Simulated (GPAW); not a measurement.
# GaAs: plasmons and their dispersion

Aim: the loss function of GaAs against energy and momentum transfer, as electron energy-loss or inelastic X-ray scattering sees it.

Main program and level: GPAW 26.7.0; DFT, PBE, plane-wave PAW (GPAW data sets), scalar-relativistic, RPA, finite momentum transfer.

Report form: the programs' logs are mostly left out.

### 1. Set-up

Symmetry: F-43m, No. 216, cubic system. Conventional cell: a = 5.654 Å, b = 5.654 Å, c = 5.654 Å, α = 90.00°, β = 90.00°, γ = 90.00°. Nearest to As lie 4 Ga at 2.45 Å. Ga has 4 As at 2.45 Å nearest. Farther neighbours are not listed.

Structure file:

```cif
data_structure
_symmetry_space_group_name_H-M 'F-43m'
_symmetry_Int_Tables_number 216
_cell_length_a 5.6537
_cell_length_b 5.6537
_cell_length_c 5.6537
_cell_angle_alpha 90.000
_cell_angle_beta 90.000
_cell_angle_gamma 90.000
_cell_volume 180.72
loop_
_atom_site_label
_atom_site_type_symbol
_atom_site_symmetry_multiplicity
_atom_site_Wyckoff_symbol
_atom_site_fract_x
_atom_site_fract_y
_atom_site_fract_z
_atom_site_occupancy
As1 As 4 c 0.25000 0.25000 0.25000 1
Ga1 Ga 4 a 0.00000 0.00000 0.00000 1
```

### 2. Ground state

First the ground state: is it a metal or has it a gap?

This step: DFT, PBE, plane-wave PAW (GPAW data sets), scalar-relativistic, ground state (GPAW 26.7.0).

Input file gs.py:

```python
from ase import Atoms
from ase.dft.bandgap import bandgap
from gpaw import GPAW, PW, FermiDirac

atoms = Atoms(['As', 'Ga'],
              cell=[[0.000000000000, 2.826850000000, 2.826850000000],
                    [2.826850000000, 0.000000000000, 2.826850000000],
                    [2.826850000000, 2.826850000000, 0.000000000000]],
              scaled_positions=[[0.750000000000, 0.750000000000, 0.750000000000],
                                [0.000000000000, 0.000000000000, 0.000000000000]],
              pbc=[True, True, True])
atoms.calc = GPAW(mode=PW(500), xc='PBE', kpts={'size': (8, 8, 8), 'gamma': True},
                  occupations=FermiDirac(0.05), maxiter=150, txt='gs.txt')
print('energy (eV)', atoms.get_potential_energy())
print('Fermi level (eV)', atoms.calc.get_fermi_level())
print('valence electrons', atoms.calc.get_number_of_electrons())
print('gap (eV)', bandgap(atoms.calc, output=None)[0])
print('direct gap (eV)', bandgap(atoms.calc, direct=True, output=None)[0])
atoms.calc.write('gs.gpw')
```

Command:

```bash
> OMP_NUM_THREADS=1 python gs.py
```

It took 6.5 s on 1 thread of Arm Neoverse V1, shared host; peak memory 0.13 GiB.

This step gave:

```
energy                 : -8.229 eV
Fermi energy           : 5.244 eV
gap on the k-mesh      : 0.5867 eV
direct gap on the mesh : 0.5867 eV
electrons              : 8
```

There is a gap, 0.59 eV on this mesh (points off the mesh can give less).

### 3. Bands for the response

At the fixed density, many empty bands are solved on the mesh of the response, since the spectrum sums over them.

This step: DFT, PBE, plane-wave PAW (GPAW data sets), scalar-relativistic, bands at fixed density (GPAW 26.7.0).

Input file nscf.py:

```python
from ase.dft.bandgap import bandgap
from gpaw import GPAW, FermiDirac

calc = GPAW('gs.gpw').fixed_density(kpts={'size': (14, 14, 14), 'gamma': True}, nbands=49, convergence={'bands': 43},
                                    occupations=FermiDirac(0.001), txt='nscf.txt')
print('gap (eV)', bandgap(calc, output=None)[0])
print('direct gap (eV)', bandgap(calc, direct=True, output=None)[0])
print('top band over the Fermi level (eV)', min(calc.get_eigenvalues(kpt=k)[42] for k in range(len(calc.get_ibz_k_points()))) - calc.get_fermi_level())
calc.write('full.gpw', mode='all')
```

Command:

```bash
> OMP_NUM_THREADS=1 python nscf.py
```

Run time: 2.6 min. Hardware: 1 thread; peak memory 0.25 GiB.

### 4. Loss at finite momentum

The inverse dielectric function at finite momentum is what electrons and inelastic X-rays measure.

This step: DFT, PBE, plane-wave PAW (GPAW data sets), scalar-relativistic, RPA, finite momentum transfer (GPAW 26.7.0).

Input file eels.py:

```python
import numpy as np
from gpaw.response.df import DielectricFunction

df = DielectricFunction('full.gpw', frequencies={'type': 'nonlinear', 'domega0': 0.03, 'omega2': 8},
                        ecut=60,
                        eta=0.2,
                        nbands=43,
                        txt='df.txt')
for i, q_c in enumerate([[0.0714285714, 0.0000000000, 0.0000000000], [0.1428571429, 0.0000000000, 0.0000000000], [0.2142857143, 0.0000000000, 0.0000000000], [0.2857142857, 0.0000000000, 0.0000000000], [0.3571428571, 0.0000000000, 0.0000000000]]):
    df.get_eels_spectrum(xc='RPA', q_c=np.array(q_c), filename=f'eels_{i}.csv')
```

Command:

```bash
> OMP_NUM_THREADS=1 python eels.py
```

It took 2.3 min on 1 thread; peak memory 0.28 GiB.

This step gave:

```
centre of weight of the strongest loss peak in the window : 16.70 eV
```

The momentum lies along (-0.58, 0.58, 0.58); sum at mesh points, not converged in k. Loss function −Im 1/ε(q,E) against energy loss; read off at these points:

```tsv
energy loss (eV)	q = 0.14 Å⁻¹	q = 0.27 Å⁻¹	q = 0.41 Å⁻¹	q = 0.55 Å⁻¹	q = 0.69 Å⁻¹
0.0	0	0	0	0	0
1.0	0.00390	0.00258	0.00212	0.00185	0.00167
2.0	0.0152	0.00963	0.00588	0.00481	0.00436
3.0	0.0546	0.0340	0.0221	0.0154	0.0147
4.0	0.0517	0.0606	0.0474	0.0419	0.0325
5.0	0.0871	0.0763	0.0716	0.0648	0.0573
6.0	0.0975	0.107	0.102	0.0941	0.0827
7.0	0.138	0.130	0.112	0.116	0.105
8.0	0.196	0.194	0.186	0.163	0.150
9.0	0.280	0.266	0.224	0.207	0.194
10.0	0.316	0.324	0.331	0.282	0.243
11.0	0.429	0.399	0.368	0.369	0.345
12.0	0.570	0.539	0.513	0.488	0.412
13.0	0.897	0.865	0.743	0.670	0.594
14.0	1.50	1.34	1.11	0.888	0.764
15.0	2.37	2.08	1.72	1.33	1.03
16.0	2.97	2.81	2.42	1.92	1.49
16.3	3.21	2.96	2.55	2.10	1.64
17.0	2.96	3.04	2.87	2.43	1.83
17.7	2.87	2.97	2.99	2.74	2.24
18.0	2.74	2.82	2.95	2.80	2.43
18.2	2.55	2.68	2.87	2.86	2.50
19.0	1.76	1.87	1.98	2.24	2.29
20.0	1.07	1.20	1.39	1.65	1.98
21.0	0.721	0.790	0.974	1.23	1.48
22.0	0.507	0.561	0.651	0.809	1.11
23.0	0.388	0.432	0.518	0.649	0.831
24.0	0.309	0.365	0.418	0.491	0.591
25.0	0.290	0.317	0.336	0.368	0.414
26.0	0.270	0.270	0.281	0.297	0.325
27.0	0.238	0.216	0.203	0.197	0.201
28.0	0.200	0.189	0.171	0.158	0.161
29.0	0.140	0.140	0.134	0.128	0.133
30.0	0.100	0.0950	0.0972	0.106	0.113
31.0	0.0762	0.0760	0.0781	0.0877	0.0988
32.0	0.0648	0.0687	0.0732	0.0819	0.0928
33.0	0.0625	0.0685	0.0763	0.0801	0.0849
34.0	0.0740	0.0788	0.0812	0.0824	0.0834
35.0	0.0612	0.0624	0.0680	0.0735	0.0794
36.0	0.0401	0.0444	0.0492	0.0587	0.0657
```

The loss function −Im 1/ε(q,E) (q = 0.14 Å⁻¹) has its highest peak at 16.3 eV.

### 5. Loss with ALDA

The adiabatic LDA kernel adds short-range exchange and correlation to the response; in crystals it binds no excitons.

This step: DFT, PBE, plane-wave PAW (GPAW data sets), scalar-relativistic, linear-response TDDFT with the ALDA kernel, finite momentum transfer (GPAW 26.7.0).

Changes to eels.py since step 4:

```diff
@@ -9,2 +9,2 @@
 for i, q_c in enumerate([[0.0714285714, 0.0000000000, 0.0000000000], [0.1428571429, 0.0000000000, 0.0000000000], [0.2142857143, 0.0000000000, 0.0000000000], [0.2857142857, 0.0000000000, 0.0000000000], [0.3571428571, 0.0000000000, 0.0000000000]]):
-    df.get_eels_spectrum(xc='RPA', q_c=np.array(q_c), filename=f'eels_{i}.csv')
+    df.get_eels_spectrum(xc='ALDA', q_c=np.array(q_c), filename=f'eels_{i}.csv')
```

Command:

```bash
> OMP_NUM_THREADS=1 python eels.py
```

It took 2.6 min on 1 thread; peak memory 0.54 GiB.

This step gave:

```
centre of weight of the strongest loss peak in the window : 16.83 eV
```

The momentum lies along (-0.58, 0.58, 0.58); sum at mesh points, not converged in k. The loss function −Im 1/ε(q,E) by energy loss; read off at these points:

```tsv
energy loss (eV)	q = 0.14 Å⁻¹	q = 0.27 Å⁻¹	q = 0.41 Å⁻¹	q = 0.55 Å⁻¹	q = 0.69 Å⁻¹
0.0	0	0	0	0	0
1.0	0.00375	0.00255	0.00215	0.00193	0.00179
2.0	0.0145	0.00933	0.00591	0.00499	0.00464
3.0	0.0515	0.0328	0.0220	0.0160	0.0157
4.0	0.0492	0.0584	0.0474	0.0436	0.0357
5.0	0.0834	0.0753	0.0725	0.0688	0.0638
6.0	0.0931	0.105	0.104	0.101	0.0931
7.0	0.131	0.127	0.114	0.123	0.116
8.0	0.187	0.190	0.189	0.171	0.164
9.0	0.264	0.255	0.225	0.218	0.212
10.0	0.300	0.314	0.330	0.294	0.267
11.0	0.397	0.377	0.364	0.379	0.365
12.0	0.538	0.518	0.511	0.504	0.443
13.0	0.863	0.843	0.744	0.694	0.633
14.0	1.43	1.30	1.10	0.920	0.814
15.0	2.31	2.05	1.72	1.37	1.09
16.0	3.08	2.89	2.47	1.99	1.59
16.3	3.40	3.09	2.64	2.20	1.75
17.0	3.32	3.36	3.13	2.62	1.98
17.7	3.29	3.35	3.33	2.98	2.45
18.0	3.06	3.14	3.25	3.06	2.68
18.2	2.82	2.94	3.12	3.10	2.73
19.0	1.83	1.96	2.11	2.41	2.52
20.0	1.06	1.21	1.42	1.70	2.10
21.0	0.689	0.764	0.953	1.20	1.45
22.0	0.489	0.537	0.620	0.755	1.02
23.0	0.369	0.407	0.478	0.575	0.720
24.0	0.298	0.343	0.373	0.424	0.491
25.0	0.282	0.292	0.294	0.314	0.349
26.0	0.236	0.228	0.226	0.237	0.264
27.0	0.201	0.177	0.163	0.160	0.167
28.0	0.151	0.149	0.140	0.136	0.140
29.0	0.103	0.108	0.109	0.111	0.118
30.0	0.0753	0.0741	0.0806	0.0928	0.103
31.0	0.0594	0.0631	0.0680	0.0779	0.0894
32.0	0.0544	0.0590	0.0650	0.0736	0.0838
33.0	0.0552	0.0620	0.0697	0.0737	0.0769
34.0	0.0598	0.0642	0.0669	0.0700	0.0728
35.0	0.0440	0.0448	0.0499	0.0557	0.0636
36.0	0.0305	0.0342	0.0375	0.0455	0.0528
```

The centre of weight of the strongest loss peak goes from 16.7 to 16.8 eV, at about the same cost with the bands' step included (this step alone took 2.6 min, against 2.3 min).

### 6. Results

```json
{
 "centre of weight of the strongest loss peak in the window (loss at finite momentum, q = 0.14 per Å)": "16.7 eV",
 "centre of weight of the strongest loss peak in the window (loss with ALDA, q = 0.14 per Å)": "16.8 eV"
}
```

**Reading.** The centre of weight of the loss peak changes by under 1 % in “loss with ALDA”. At q = 0.14 Å⁻¹ the loss function has distinct maxima near 16.3 eV. Loss at finite momentum: the centre of weight of the main loss peak, taken over the points above half height, moves from 16.7 eV at q = 0.14 Å⁻¹ to 18.5 eV at 0.69 Å⁻¹. Loss with ALDA: the centre of weight of the main loss peak, taken over the points above half height, moves from 16.8 eV at q = 0.14 Å⁻¹ to 18.5 eV at 0.69 Å⁻¹. Heights and fine structure depend on the k-mesh and the broadening typed. The window ends at 36 eV, and stronger loss can lie above it. Excitons are missing, and the PBE gap sets the onset of loss too low as a rule.

[Machine, clock and banner lines and Python warnings are left out of the logs.]

[Logs are printed without paths, hosts, clocks, repeated set-up lines and the standing remarks that a program may print on its own settings, such as how far it seeks lower states.]

[Hosts, paths, dates, database ids (printed as entryN), source tags and the programs' standing remarks are cut or masked in the printed files.]
